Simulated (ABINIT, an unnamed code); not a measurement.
# K2NaAlH6 (Fm-3m): Bethe-Salpeter spectra with ABINIT, part 2 of 2

Wanted: excitons and ε₂ of K2NaAlH6 (Fm-3m).

ABINIT 10.8.3 and the unnamed code; LDA and many-body steps on it, plane waves. Known limits of the many-body steps: not at the basis limit; coarse k mesh; bindings not settled in the k mesh.

So far. Step 7 (Beyond Tamm-Dancoff): The lowest state lies at 3.720 eV, 0.906 eV under the direct gap. Step 8 (Dielectric constant by perturbation theory): The field response gives a mean ε∞ of 3.44, which the model screening below takes as its input.

**10. Empty states on the mesh, 4×4×4 mesh, 40 bands**

This step: DFT, LDA, plane waves, norm-conserving pseudopotentials.

run.abi

```
acell 3*1.0 Angstrom
rprim 
  0.000000000000 4.014033150000 4.014033150000
  4.014033150000 0.000000000000 4.014033150000
  4.014033150000 4.014033150000 0.000000000000
ntypat 4
znucl 19 11 13 1
natom 10
typat 1 1 2 3 4 4 4 4 4 4
xred 
  0.250000000000 0.250000000000 0.250000000000
  0.750000000000 0.750000000000 0.750000000000
  0.500000000000 0.500000000000 0.500000000000
  0.000000000000 0.000000000000 0.000000000000
  0.219525020000 0.780474980000 0.219525020000
  0.219525020000 0.780474980000 0.780474980000
  0.780474980000 0.219525020000 0.780474980000
  0.780474980000 0.219525020000 0.219525020000
  0.780474980000 0.780474980000 0.219525020000
  0.219525020000 0.219525020000 0.780474980000
pp_dirpath "pseudos"
pseudos "K.upf, Na.upf, Al.upf, H.upf"
ecut 38
ngkpt 4 4 4
nshiftk 1
shiftk 0.11 0.21 0.31
kptopt 3
chksymbreak 0
iscf -2
irdden 1
istwfk *1
nband 40
nbdbuf 4
tolwfr 1e-09
nstep 60
prtvol 0
indata_prefix "in"
outdata_prefix "out"
tmpdata_prefix "tmp"
```

Run with:

```console
$ OMP_NUM_THREADS=1 mpirun -n 4 abinit run.abi > log
```

Hardware: 4 MPI ranks of Arm Neoverse N1, shared host.

This step gave:

* gap: 2.128 eV
* k of the valence top: 0.0275, -0.4475, -0.4225
* k of the conduction bottom: 0.0275, 0.0525, 0.0775
* least direct gap: 2.584 eV
* k points computed: 64
* lowest point of the top converged band, above the valence top: 10.05 eV

On this mesh the gap is 2.128 eV.

**11. Denser, shifted k mesh (4×4×4)**

This step: Bethe-Salpeter equation on LDA with a scissors shift, plane waves, norm-conserving pseudopotentials.

run.abi, as its differences from that of step 10:

```diff
@@ -28,10 +28,23 @@
 chksymbreak 0
-iscf -2
+istwfk *1
+occopt 1
+irdwfk 1
+optdriver 99
+bs_calctype 1
+mbpt_sciss 2.116 eV
+bs_loband 14
+nband 26
+bs_exchange_term 1
+bs_coulomb_term 21
+bs_coupling 0
+bs_algorithm 2
+bs_freq_mesh 0 11 0.1 eV
+zcut 0.15 eV
+ecuteps 3
+ecutwfn 19
+inclvkb 2
+mdf_epsinf 3.44
 irdden 1
-istwfk *1
-nband 40
-nbdbuf 4
-tolwfr 1e-09
-nstep 60
-prtvol 0
+bs_haydock_niter 300
+bs_haydock_tol -0.02 0
 indata_prefix "in"
```

Hardware: 4 MPI ranks.

This step gave:

* direct gap of the transition levels: 4.700 eV
* transitions in the window: 2560
* Coulomb term of one mesh cell: 0.5878 eV

Mean over the three Cartesian directions of q; broadening 0.15 eV; transition window only. Limits: finite bands, cutoff and mesh; exciton not shown settled in the k mesh. Table of ε₂ by photon energy; read off at these points:

```
photon energy (eV)      BSE  no electron-hole interaction  Kohn-Sham, no shift
              0.00        0                             0                    0
              0.30  0.00387                        0.0021               0.0054
              0.60   0.0078                        0.0043                0.011
              0.90   0.0120                        0.0065               0.0170
              1.20   0.0165                        0.0089               0.0236
              1.50   0.0214                        0.0114               0.0312
              1.80   0.0270                        0.0142               0.0402
              2.10   0.0335                        0.0172               0.0513
              2.40   0.0413                        0.0206               0.0662
              2.70   0.0507                        0.0245               0.0869
              2.90   0.0582                        0.0274                0.105
              3.20   0.0723                        0.0324                0.165
              3.50   0.0909                        0.0384                0.242
              3.80    0.117                        0.0458                0.341
              4.10    0.159                        0.0552                0.481
              4.40    0.225                        0.0675                0.969
              4.70    0.388                        0.0860                 2.58
              5.00    0.696                         0.110                 3.24
              5.30     1.04                         0.167                 7.19
              5.60     1.93                         0.242                 7.72
              5.90     5.30                         0.343                 7.17
              6.20     11.9                         0.471                 7.32
              6.50     11.5                         0.935                 5.20
              6.60     12.4                          1.23                 4.79
              6.80     7.84                          2.46                 4.30
              7.10     5.04                          3.13                 3.97
              7.40     3.69                          6.99                 3.23
              7.70     3.23                          7.66                 2.80
              8.00     2.19                          7.21                 3.00
              8.20     2.13                          7.12                 2.19
              8.50     1.99                          6.19                 1.60
              8.80     1.65                          4.55                 1.54
              9.10     1.56                          4.25                 1.09
              9.40     1.54                          3.54                0.885
              9.70     1.04                          2.82                0.752
             10.00    0.861                          3.17                0.445
             10.30    0.910                          2.24                0.241
             10.60    0.694                          1.62                0.133
             10.90    0.605                          1.55                0.122
```

**12. Empty states on the mesh, 4×4×4 mesh, 40 bands**

This step: DFT, LDA, plane waves, norm-conserving pseudopotentials.

run.abi, as its differences from that of step 11:

```diff
@@ -28,23 +28,10 @@
 chksymbreak 0
+iscf -2
+irdden 1
 istwfk *1
-occopt 1
-irdwfk 1
-optdriver 99
-bs_calctype 1
-mbpt_sciss 2.116 eV
-bs_loband 14
-nband 26
-bs_exchange_term 1
-bs_coulomb_term 21
-bs_coupling 0
-bs_algorithm 2
-bs_freq_mesh 0 11 0.1 eV
-zcut 0.15 eV
-ecuteps 3
-ecutwfn 19
-inclvkb 2
-mdf_epsinf 3.44
-irdden 1
-bs_haydock_niter 300
-bs_haydock_tol -0.02 0
+nband 40
+nbdbuf 4
+tolwfr 1e-09
+nstep 60
+prtvol 0
 indata_prefix "in"
```

Numbers from this step:

| Quantity | Value |
| --- | --- |
| gap | 2.128 eV |
| k of the valence top | 0.0275, -0.4475, -0.4225 |
| k of the conduction bottom | 0.0275, 0.0525, 0.0775 |
| least direct gap | 2.584 eV |
| k points computed | 64 |
| lowest point of the top converged band, above the valence top | 10.05 eV |

On this mesh the gap is 2.128 eV.

**13. Denser, shifted k mesh (4×4×4)**

This step: Bethe-Salpeter equation on LDA with a scissors shift, plane waves, norm-conserving pseudopotentials.

run.abi, as its differences from that of step 12:

```diff
@@ -28,10 +28,23 @@
 chksymbreak 0
-iscf -2
+istwfk *1
+occopt 1
+irdwfk 1
+optdriver 99
+bs_calctype 1
+mbpt_sciss 2.116 eV
+bs_loband 14
+nband 26
+bs_exchange_term 1
+bs_coulomb_term 21
+bs_coupling 0
+bs_algorithm 2
+bs_freq_mesh 0 11 0.1 eV
+zcut 0.15 eV
+ecuteps 3
+ecutwfn 19
+inclvkb 2
+mdf_epsinf 3.44
 irdden 1
-istwfk *1
-nband 40
-nbdbuf 4
-tolwfr 1e-09
-nstep 60
-prtvol 0
+bs_haydock_niter 300
+bs_haydock_tol -0.02 0
 indata_prefix "in"
```

Numbers from this step:

```
direct gap of the transition levels : 4.700 eV
transitions in the window           : 2560
Coulomb term of one mesh cell       : 0.5878 eV
```

Mean over the three Cartesian directions of q; broadening 0.15 eV; transition window only. Limits: finite bands, cutoff and mesh; exciton not shown settled in the k mesh. Table of ε₂ by photon energy; read off at these points:

(Unchanged from step 11.)

**14. Two recursion steps**

run.abi, as its differences from that of step 13:

```diff
@@ -23,6 +23,6 @@
 ecut 38
-ngkpt 4 4 4
+ngkpt 2 2 2
 nshiftk 1
-shiftk 0.11 0.21 0.31
-kptopt 3
+shiftk 0 0 0
+kptopt 1
 chksymbreak 0
@@ -34,17 +34,15 @@
 mbpt_sciss 2.116 eV
-bs_loband 14
-nband 26
+bs_loband 17
+nband 20
 bs_exchange_term 1
-bs_coulomb_term 21
+bs_coulomb_term 11
 bs_coupling 0
 bs_algorithm 2
-bs_freq_mesh 0 11 0.1 eV
+bs_freq_mesh 0 8 0.05 eV
 zcut 0.15 eV
-ecuteps 3
+ecuteps 3.6
 ecutwfn 19
 inclvkb 2
-mdf_epsinf 3.44
-irdden 1
-bs_haydock_niter 300
-bs_haydock_tol -0.02 0
+irdscr 1
+bs_haydock_niter 2
 indata_prefix "in"
```

The run ended normally, though the input holds a fault or crude settings.

The fault put into this input: two recursion steps.

**15. The runs together**

```
                           run   mesh  transitions  broadening (eV)  direct gap (eV)  lowest state (eV)  binding (eV)  mesh cell's term (eV)  tallest peak (eV)  height
                      excitons  2×2×2          320             0.15            4.626              3.704         0.922                  1.074               5.70    24.8
    triplet (no exchange term)  2×2×2           80             0.15            4.626              3.640         0.987                  1.074                  -       -
           beyond Tamm-Dancoff  2×2×2           80             0.15            4.626              3.720         0.906                  1.074               5.80    18.2
               model screening  2×2×2          320             0.15            4.626                  -             -                  1.176               5.70    22.9
denser, shifted k mesh (4×4×4)  4×4×4         2560             0.15            4.700                  -             -                  0.588               6.60    12.4
denser, shifted k mesh (4×4×4)  4×4×4         2560             0.15            4.700                  -             -                  0.588               6.60    12.4
```

**16. Summary of results**

| Property | Result |
| --- | --- |
| excitons | lowest state 3.704 eV (not settled in the k mesh) |
| triplet (no exchange term) | lowest state 3.640 eV (not settled in the k mesh) |
| beyond Tamm-Dancoff | lowest state 3.720 eV (not settled in the k mesh) |
| model screening | tallest peak 5.7 eV |
| denser, shifted k mesh (4×4×4) | tallest peak 6.6 eV |
| denser, shifted k mesh (4×4×4) | tallest peak 6.6 eV |

In words: On the 2×2×2 mesh the lowest exciton lies at 3.704 eV, 0.922 eV below the direct gap; one cell of the mesh carries a screened Coulomb term of 1.07 eV, so this binding is not shown settled. That state is dark or weak; the first strong one lies at 5.719 eV. Bindings below are those of the lowest state. Triplet (no exchange term), against «excitons (2×2×2)»: the lowest state moves by −0.065 eV (keys changed: nband, bs_exchange_term and bs_freq_mesh). Triplets are dark. Beyond Tamm-Dancoff, against «excitons (2×2×2)»: the lowest state moves by +0.016 eV (keys changed: nband, bs_coupling and bs_freq_mesh). Model screening, against «excitons (2×2×2)»: the tallest peak stays (keys changed: bs_coulomb_term, bs_algorithm, irdscr, mdf_epsinf, irdden, bs_haydock_niter and bs_haydock_tol). Denser, shifted k mesh (4×4×4), against «model screening (2×2×2)»: the tallest peak goes from 5.70 eV to 6.60 eV (keys changed: ngkpt, shiftk, kptopt and ecuteps). Denser, shifted k mesh (4×4×4), against «denser, shifted k mesh (4×4×4)»: the tallest peak stays. For «beyond Tamm-Dancoff» the program prints the energy to 0.01 eV alone, so further digits and smaller shifts mean nothing. A rigid shift treats all transitions alike. In the G0W0 table the openings from the upper filled bands to the empty bands at the same k run from +2.09 to +2.62 eV (median +2.15), where the shift is +2.12 eV, so peaks stand off by such differences. Lines within a few meV of each other can be one level split by numerical noise, or distinct levels. Screening is static and electronic alone, and only transitions inside the band window count. The 2×2×2 mesh is coarse for this cell, which bears on the long-range parts of exchange and screening.

[Paths, hosts, dates, memory and timing lines, banners, echoed tables and standing remarks are left out of the program output.]

[Logs are printed without paths, hosts, clocks, repeated set-up lines and the standing remarks that a program may print on its own settings, such as how far it seeks lower states.]

[Runs of the session that timed out or met a known fault of the program may be left out.]

[Hosts, paths, dates, database ids (printed as entryN), source tags and the programs' standing remarks are cut or masked in the printed files.]

[G0W0 gaps are taken among the corrected bands and points alone; a level outside them can change the order at an edge.]

[Where the unnamed code stands beside ABINIT at settings called matched, ABINIT's density can come from a denser mesh and the files from another edition; pairs whose starting gaps differed by over 0.03 eV were left out, so agreement reads better than it is.]
